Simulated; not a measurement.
# Deformation potentials of ZrO2 (P2_1/c) by GW, part 3 of 4

Aim: how the gap of ZrO2 (P2_1/c) follows strain, by a semilocal functional, a hybrid and G0W0.

A semilocal functional, HSE06 and G0W0, plane waves, PAW. Known limits of the many-body steps: not at the basis limit; no spin-orbit coupling.

So far. Step 10 (Hydrostatic +1.5 %: HSE06): The gap stands +1.54 eV against PBE. Step 11 (Uniaxial along z -1.5 %: PBE): The gap is indirect, with the least direct gap 0.08 eV higher.

### 12. Uniaxial along z -1.5 %: G0W0

This step: G0W0 on PBE, plane waves, PAW; PAW set soft_1.

Contents of input.yaml:

```yaml
crystal:
  lattice:
    - [5.1462, 0.0, 0.0]
    - [0.0, 5.2082, 0.0]
    - [-0.8543355407, 0.0, 5.1676981867]
  atoms:
    - { symbol: Zr, position: [0.2765408061, 0.0412062192, 0.20930928] }
    - { symbol: Zr, position: [0.7234591939, 0.5412062192, 0.29069072] }
    - { symbol: Zr, position: [0.7234591939, 0.9587937808, 0.79069072] }
    - { symbol: Zr, position: [0.2765408061, 0.4587937808, 0.70930928] }
    - { symbol: O, position: [0.0766206961, 0.349990876, 0.3285872643] }
    - { symbol: O, position: [0.9233793039, 0.849990876, 0.1714127357] }
    - { symbol: O, position: [0.9233793039, 0.650009124, 0.6714127357] }
    - { symbol: O, position: [0.0766206961, 0.150009124, 0.8285872643] }
    - { symbol: O, position: [0.4474265749, 0.7586224544, 0.4826461228] }
    - { symbol: O, position: [0.5525734251, 0.2586224544, 0.0173538772] }
    - { symbol: O, position: [0.5525734251, 0.2413775456, 0.5173538772] }
    - { symbol: O, position: [0.4474265749, 0.7413775456, 0.9826461228] }
kpoints:
  mp_grid: { grid: [4, 4, 4] }
hamiltonian:
  xc: pbe
  pseudopotentials: { kind: paw, paw: { folder: soft_1 } }
scf:
  occupations: { method: fixed }
gw:
  n_empty_bands: 528
  ecut_chi: 140
  qp_bands: [v4, c4]
  qp_kpoints: band_edges
  screening: { model: contour_deformation }
```

Command:

```console
$ dft run input.yaml --threads 2 --pin off --max-ram 73728MiB --backend cuda --events-out ev --progress --plain --runs-dir out --devices 1 --max-vram 13GiB
```

Numbers of over 12 decimals in the logs are rounded to 6 here.

What it wrote:

```text
GPUs: using 1 of 1 available (devices: 1).
[...]
GPU FFT provider: cuFFT
GPU libraries: cuBLAS 13.8.2, cuFFT 12.4.0, cuSOLVER 12.3.4
Crystal: 12 atoms, lattice volume = 138.507 Å³
Basis set: ecut = 420 eV, 2725 PW (Γ)
Bands: 60, of which v1, the nominal top of the filled ones, is band 48 counted from 1 (47 counted from 0)
Symmetry: 4 space group operations
[...]
k-points: 30 of 64
[...]
0    52     15.7089   -11.4700    -5.5490   -18.0653  0.7886    16.7693    16.7551  root
[...]
27    49     15.1149   -12.0884    -4.7896   -17.8196  0.7946    16.0656    16.0563  root
    27    50     15.1149   -12.0884    -4.7896   -17.8196  0.7946    16.0656    16.0563  root
    27    51     15.4257   -11.2277    -5.3903   -17.6167  0.7962    16.4361    16.4244  root
    27    52     15.4257   -11.2277    -5.3903   -17.6167  0.7962    16.4361    16.4244  root
[key lines of the parts left out:]
SCF converged after 9 iterations
Free energy (F): -21296.145167 eV
Fermi energy:    10.676385 eV
```

It took 1.9 min on 1 × NVIDIA H100 80GB HBM3 (shared by 6 runs) with 2 threads of AMD EPYC 7R13 (Zen 3), shared host; peak memory 3 GiB; 3 min of CPU time.

Numbers from this step:

```yaml
bands_summed: 576
rpa_eps_infinity_on_this_mesh_eigenvalues: 4.721, 5.215, 5.263
plane_waves_in_the_screening_matrix: 501
g0w0_gap_on_the_mesh: 5.184 eV
k_of_the_valence_top: 0, 0, 0
k_of_the_conduction_bottom: -0.5, 0, 0
starting_gap_on_the_mesh: 3.726 eV
least_direct_g0w0_gap_on_the_computed_points: 5.272 eV
```

The gap on the mesh goes from 3.73 eV to 5.18 eV, a correction of +1.46 eV. Between the two edge states, bare exchange in place of the xc potential would open the gap by 10.97 eV, and correlation takes back 9.51 eV.

### 13. Uniaxial along z -1.5 %: HSE06

This step: DFT, HSE06, plane waves, PAW; PAW set soft_1.

Edit input.yaml of step 12 so:

```diff
@@ -20,4 +20,15 @@
   mp_grid: { grid: [4, 4, 4] }
+  band_path:
+    path:
+      - [0.0, 0.0, 0.0]
+      - [0.0, 0.5, 0.0]
+      - [0.0, 0.5, 0.5]
+      - [0.0, 0.0, 0.5]
+      - [-0.5, 0.0, 0.5]
+      - [-0.5, 0.5, 0.5]
+      - [-0.5, 0.5, 0.0]
+      - [-0.5, 0.0, 0.0]
+    npoints: 1
 hamiltonian:
-  xc: pbe
+  xc: hse06
   pseudopotentials: { kind: paw, paw: { folder: soft_1 } }
@@ -25,7 +36,4 @@
   occupations: { method: fixed }
-gw:
-  n_empty_bands: 528
-  ecut_chi: 140
-  qp_bands: [v4, c4]
-  qp_kpoints: band_edges
-  screening: { model: contour_deformation }
+  n_extra_bands: 8
+output:
+  eigenvalues: true
```

What it wrote:

```text
[...]
GPUs: using 1 of 1 available (devices: 1).
[...]
GPU FFT provider: cuFFT
GPU libraries: cuBLAS 13.8.2, cuFFT 12.4.0, cuSOLVER 12.3.4
Crystal: 12 atoms, lattice volume = 138.507 Å³
Basis set: ecut = 420 eV, 2725 PW (Γ)
Bands: 56, of which v1, the nominal top of the filled ones, is band 48 counted from 1 (47 counted from 0)
Symmetry: 4 space group operations
[...]
k-points: 30 of 64
[...]
Fermi energy:    9.640895 eV
[...]
--- Band table (eV; the first three rows and the last of 30) ---
  k-point 0: bands = [... 44 lower, 8.9252, 9.2492, 9.4161, 9.6409, 15.2598, 15.8090, 16.0353, 16.3695, ... 4 higher]
  k-point 1: bands = [... 44 lower, 8.9512, 9.1526, 9.2650, 9.4841, 15.3478, 15.7344, 15.8252, 16.1888, ... 4 higher]
  k-point 2: bands = [... 44 lower, 8.8250, 8.8250, 9.2311, 9.2311, 15.4926, 15.4926, 15.9158, 15.9158, ... 4 higher]
  k-point 29: bands = [... 44 lower, 8.4747, 8.4747, 8.9413, 8.9413, 15.6066, 15.6066, 16.0475, 16.0475, ... 4 higher]
[key lines of the parts left out:]
Free energy (F): -21304.826831 eV
```

The job ended after 57 s (1 × NVIDIA H100 80GB HBM3 (shared by 6 runs) with 2 threads; peak memory 1.8 GiB).

This step gave:

- gap: 5.279 eV
- valence top at: Γ
- conduction bottom at: Y_2
- least direct gap: 5.361 eV

The gap stands +1.55 eV against PBE.

### 14. Biaxial in xy -1.5 %: PBE

This step: DFT, PBE, plane waves, PAW; PAW set soft_1.

The cell differs from the one that the last finished run ended in (a 5.146 → 5.069 Å, b 5.208 → 5.130 Å, c 5.238 → 5.313 Å, β 99.4 → 99.1°).

input.yaml, the sections that differ from step 13:

```yaml
crystal:
  lattice:
    - [5.069007, 0.0, 0.0]
    - [0.0, 5.130077, 0.0]
    - [-0.8415205076, 0.0, 5.2463940982]
  atoms:
    - { symbol: Zr, position: [0.2781635593, 0.0416502054, 0.209629925] }
    - { symbol: Zr, position: [0.7218364407, 0.5416502054, 0.290370075] }
    - { symbol: Zr, position: [0.7218364407, 0.9583497946, 0.790370075] }
    - { symbol: Zr, position: [0.2781635593, 0.4583497946, 0.709629925] }
    - { symbol: O, position: [0.0761238175, 0.3454556841, 0.3345615965] }
    - { symbol: O, position: [0.9238761825, 0.8454556841, 0.1654384035] }
    - { symbol: O, position: [0.9238761825, 0.6545443159, 0.6654384035] }
    - { symbol: O, position: [0.0761238175, 0.1545443159, 0.8345615965] }
    - { symbol: O, position: [0.4438095991, 0.7588525166, 0.4813366388] }
    - { symbol: O, position: [0.5561904009, 0.2588525166, 0.0186633612] }
    - { symbol: O, position: [0.5561904009, 0.2411474834, 0.5186633612] }
    - { symbol: O, position: [0.4438095991, 0.7411474834, 0.9813366388] }
hamiltonian:
  xc: pbe
  pseudopotentials: { kind: paw, paw: { folder: soft_1 } }
scf:
  occupations: { method: fermi_dirac, width: 0.02 }
  n_extra_bands: 8
# kpoints, output: as in step 13
```

What it wrote:

```text
[...]
GPUs: using 1 of 1 available (devices: 1).
[...]
GPU FFT provider: cuFFT
GPU libraries: cuBLAS 13.8.2, cuFFT 12.4.0, cuSOLVER 12.3.4
Crystal: 12 atoms, lattice volume = 136.429 Å³
Basis set: ecut = 420 eV, 2667 PW (Γ)
Bands: 56, of which v1, the nominal top of the filled ones, is band 48 counted from 1 (47 counted from 0)
Symmetry: 4 space group operations
[...]
k-points: 30 of 64
[...]
--- Band table (eV; the first three rows and the last of 30) ---
  k-point 0: bands = [... 44 lower, 10.1872, 10.5836, 10.7398, 10.8968, 14.9555, 15.5842, 15.7581, 15.9213, ... 4 higher]
  k-point 1: bands = [... 44 lower, 10.2982, 10.4998, 10.5929, 10.7335, 15.0750, 15.4827, 15.5763, 15.9252, ... 4 higher]
  k-point 2: bands = [... 44 lower, 10.1955, 10.1955, 10.5471, 10.5471, 15.2663, 15.2663, 15.6776, 15.6776, ... 4 higher]
  k-point 29: bands = [... 44 lower, 9.8642, 9.8642, 10.2586, 10.2586, 15.2486, 15.2486, 15.7080, 15.7080, ... 4 higher]
[key lines of the parts left out:]
SCF converged after 9 iterations
Free energy (F): -21295.986782 eV
Fermi energy:    12.756755 eV
```

The job ended after 4.9 s (1 × NVIDIA H100 80GB HBM3 (shared by 6 runs) with 2 threads; peak memory 0.94 GiB).

Numbers from this step:

* gap: 3.710 eV
* valence top at: Γ
* conduction bottom at: Y_2
* least direct gap: 3.774 eV

The gap is indirect, with the least direct gap 0.06 eV higher.

### 15. Biaxial in xy -1.5 %: G0W0

This step: G0W0 on PBE, plane waves, PAW; PAW set soft_1.

Edit input.yaml of step 14 so:

```diff
@@ -20,13 +20,2 @@
   mp_grid: { grid: [4, 4, 4] }
-  band_path:
-    path:
-      - [0.0, 0.0, 0.0]
-      - [0.0, 0.5, 0.0]
-      - [0.0, 0.5, 0.5]
-      - [0.0, 0.0, 0.5]
-      - [-0.5, 0.0, 0.5]
-      - [-0.5, 0.5, 0.5]
-      - [-0.5, 0.5, 0.0]
-      - [-0.5, 0.0, 0.0]
-    npoints: 1
 hamiltonian:
@@ -35,5 +24,8 @@
 scf:
-  occupations: { method: fermi_dirac, width: 0.02 }
-  n_extra_bands: 8
-output:
-  eigenvalues: true
+  occupations: { method: fixed }
+gw:
+  n_empty_bands: 528
+  ecut_chi: 140
+  qp_bands: [v4, c4]
+  qp_kpoints: band_edges
+  screening: { model: contour_deformation }
```

What it wrote:

```text
GPUs: using 1 of 1 available (devices: 1).
[...]
GPU FFT provider: cuFFT
GPU libraries: cuBLAS 13.8.2, cuFFT 12.4.0, cuSOLVER 12.3.4
Crystal: 12 atoms, lattice volume = 136.429 Å³
Basis set: ecut = 420 eV, 2667 PW (Γ)
Bands: 60, of which v1, the nominal top of the filled ones, is band 48 counted from 1 (47 counted from 0)
Symmetry: 4 space group operations
[...]
k-points: 30 of 64
[...]
0    52     15.9213   -11.4031    -5.5191   -17.9612  0.7918    16.9737    16.9603  root
[...]
27    49     15.3768   -12.1839    -4.7497   -17.8795  0.7967    16.3317    16.3227  root
    27    50     15.3768   -12.1839    -4.7497   -17.8795  0.7967    16.3317    16.3227  root
    27    51     15.6500   -11.1605    -5.3728   -17.5253  0.7994    16.6529    16.6419  root
    27    52     15.6500   -11.1605    -5.3728   -17.5253  0.7994    16.6529    16.6419  root
[key lines of the parts left out:]
SCF converged after 9 iterations
Free energy (F): -21295.986782 eV
Fermi energy:    10.896815 eV
```

Elapsed: 56 s, on 1 × NVIDIA H100 80GB HBM3 (shared by 6 runs) with 2 threads; peak memory 3 GiB.

Numbers from this step:

```yaml
bands_summed: 576
rpa_eps_infinity_on_this_mesh_eigenvalues: 4.764, 5.195, 5.200
plane_waves_in_the_screening_matrix: 501
g0w0_gap_on_the_mesh: 5.175 eV
k_of_the_valence_top: 0, 0, 0
k_of_the_conduction_bottom: -0.5, 0, 0
starting_gap_on_the_mesh: 3.710 eV
least_direct_g0w0_gap_on_the_computed_points: 5.245 eV
```

The gap on the mesh goes from 3.71 eV to 5.17 eV, a correction of +1.46 eV. Between the two edge states, bare exchange in place of the xc potential would open the gap by 10.96 eV, and correlation takes back 9.49 eV.

### 16. Biaxial in xy -1.5 %: HSE06

This step: DFT, HSE06, plane waves, PAW; PAW set soft_1.

Edit input.yaml of step 15 so:

```diff
@@ -20,4 +20,15 @@
   mp_grid: { grid: [4, 4, 4] }
+  band_path:
+    path:
+      - [0.0, 0.0, 0.0]
+      - [0.0, 0.5, 0.0]
+      - [0.0, 0.5, 0.5]
+      - [0.0, 0.0, 0.5]
+      - [-0.5, 0.0, 0.5]
+      - [-0.5, 0.5, 0.5]
+      - [-0.5, 0.5, 0.0]
+      - [-0.5, 0.0, 0.0]
+    npoints: 1
 hamiltonian:
-  xc: pbe
+  xc: hse06
   pseudopotentials: { kind: paw, paw: { folder: soft_1 } }
@@ -25,7 +36,8 @@
   occupations: { method: fixed }
-gw:
-  n_empty_bands: 528
-  ecut_chi: 140
-  qp_bands: [v4, c4]
-  qp_kpoints: band_edges
-  screening: { model: contour_deformation }
+  n_extra_bands: 8
+output:
+  eigenvalues: true
+  write_density: true
+  write_potential: true
+  elf: true
+  volumetric_format: npy
```

What it wrote:

```text
[...]
GPUs: using 1 of 1 available (devices: 1).
[...]
GPU FFT provider: cuFFT
GPU libraries: cuBLAS 13.8.2, cuFFT 12.4.0, cuSOLVER 12.3.4
Crystal: 12 atoms, lattice volume = 136.429 Å³
Basis set: ecut = 420 eV, 2667 PW (Γ)
Bands: 56, of which v1, the nominal top of the filled ones, is band 48 counted from 1 (47 counted from 0)
Symmetry: 4 space group operations
[...]
k-points: 30 of 64
[...]
Fermi energy:    9.859513 eV
[...]
--- Band table (eV; the first three rows and the last of 30) ---
  k-point 0: bands = [... 44 lower, 9.1170, 9.5066, 9.6727, 9.8595, 15.4943, 16.2196, 16.3628, 16.5766, ... 4 higher]
  k-point 1: bands = [... 44 lower, 9.1836, 9.4164, 9.5179, 9.6844, 15.6193, 16.0684, 16.2072, 16.5883, ... 4 higher]
  k-point 2: bands = [... 44 lower, 9.0617, 9.0617, 9.4708, 9.4708, 15.8279, 15.8279, 16.3133, 16.3133, ... 4 higher]
  k-point 29: bands = [... 44 lower, 8.7562, 8.7562, 9.1556, 9.1556, 15.8027, 15.8027, 16.2962, 16.2962, ... 4 higher]
[key lines of the parts left out:]
Free energy (F): -21304.748990 eV
```

The job ended after 56 s (1 × NVIDIA H100 80GB HBM3 (shared by 6 runs) with 2 threads; peak memory 1.8 GiB; 69 s of CPU time).

Numbers from this step:

```yaml
gap: 5.261 eV
valence_top_at: Γ
conduction_bottom_at: Y_2
least_direct_gap: 5.328 eV
```

The gap stands +1.55 eV against PBE.

### 17. Uniaxial along x -4.0 %: PBE

This step: DFT, PBE, plane waves, PAW; PAW set soft_1.

The cell differs from the one that the last finished run ended in (a 5.069 → 4.940 Å, b 5.130 → 5.208 Å, β 99.1 → 98.9°; other edges change by under 0.2 %).

input.yaml, the sections that differ from step 16:

```yaml
crystal:
  lattice:
    - [4.940352, 0.0, 0.0]
    - [0.0, 5.2082, 0.0]
    - [-0.8201621191, 0.0, 5.2463940982]
  atoms:
    - { symbol: Zr, position: [0.2802911668, 0.0426197456, 0.2110182985] }
    - { symbol: Zr, position: [0.7197088332, 0.5426197456, 0.2889817015] }
    - { symbol: Zr, position: [0.7197088332, 0.9573802544, 0.7889817015] }
    - { symbol: Zr, position: [0.2802911668, 0.4573802544, 0.7110182985] }
    - { symbol: O, position: [0.0837641599, 0.3576842701, 0.3251360467] }
    - { symbol: O, position: [0.9162358401, 0.8576842701, 0.1748639533] }
    - { symbol: O, position: [0.9162358401, 0.6423157299, 0.6748639533] }
    - { symbol: O, position: [0.0837641599, 0.1423157299, 0.8251360467] }
    - { symbol: O, position: [0.4387141007, 0.7615495359, 0.4830726308] }
    - { symbol: O, position: [0.5612858993, 0.2615495359, 0.0169273692] }
    - { symbol: O, position: [0.5612858993, 0.2384504641, 0.5169273692] }
    - { symbol: O, position: [0.4387141007, 0.7384504641, 0.9830726308] }
hamiltonian:
  xc: pbe
  pseudopotentials: { kind: paw, paw: { folder: soft_1 } }
scf:
  occupations: { method: fermi_dirac, width: 0.02 }
  n_extra_bands: 8
# kpoints, output: as in step 16
```

What it wrote:

```text
[...]
GPUs: using 1 of 1 available (devices: 1).
[...]
GPU FFT provider: cuFFT
GPU libraries: cuBLAS 13.8.2, cuFFT 12.4.0, cuSOLVER 12.3.4
Crystal: 12 atoms, lattice volume = 134.992 Å³
Basis set: ecut = 420 eV, 2637 PW (Γ)
Bands: 56, of which v1, the nominal top of the filled ones, is band 48 counted from 1 (47 counted from 0)
Symmetry: 4 space group operations
[...]
k-points: 30 of 64
[...]
--- Band table (eV; the first three rows and the last of 30) ---
  k-point 0: bands = [... 44 lower, 10.2534, 10.7336, 10.9269, 11.0208, 14.9606, 15.9394, 16.0303, 16.0610, ... 4 higher]
  k-point 1: bands = [... 44 lower, 10.4006, 10.6457, 10.8053, 10.8892, 15.1792, 15.6978, 15.8702, 16.0987, ... 4 higher]
  k-point 2: bands = [... 44 lower, 10.2784, 10.2784, 10.7332, 10.7332, 15.4343, 15.4343, 15.9428, 15.9428, ... 4 higher]
  k-point 29: bands = [... 44 lower, 9.9802, 9.9802, 10.4805, 10.4805, 15.5193, 15.5193, 15.9118, 15.9118, ... 4 higher]
[key lines of the parts left out:]
SCF converged after 9 iterations
Free energy (F): -21295.867093 eV
Fermi energy:    12.863214 eV
```

Wall time 4.8 s (1 × NVIDIA H100 80GB HBM3 (shared by 6 runs) with 2 threads); peak memory 0.95 GiB; 2.9 s of CPU time.

This step gave:

```
gap                  : 3.684 eV
valence top at       : Γ
conduction bottom at : Y_2
least direct gap     : 3.880 eV
```

The gap is indirect, with the least direct gap 0.20 eV higher.

[end of part 3 of 4]

[Paths, hosts, dates, memory and timing lines, banners, echoed tables and standing remarks are left out of the program output.]

[Logs are printed without paths, hosts, clocks, repeated set-up lines and the standing remarks that a program may print on its own settings, such as how far it seeks lower states.]

[Runs of the session that timed out or met a known fault of the program may be left out.]

[Cells called generated may have been cut or substituted from an entry of the Crystallography Open Database or the Materials Project.]

[Hosts, paths, dates, database ids (printed as entryN), source tags and the programs' standing remarks are cut or masked in the printed files.]
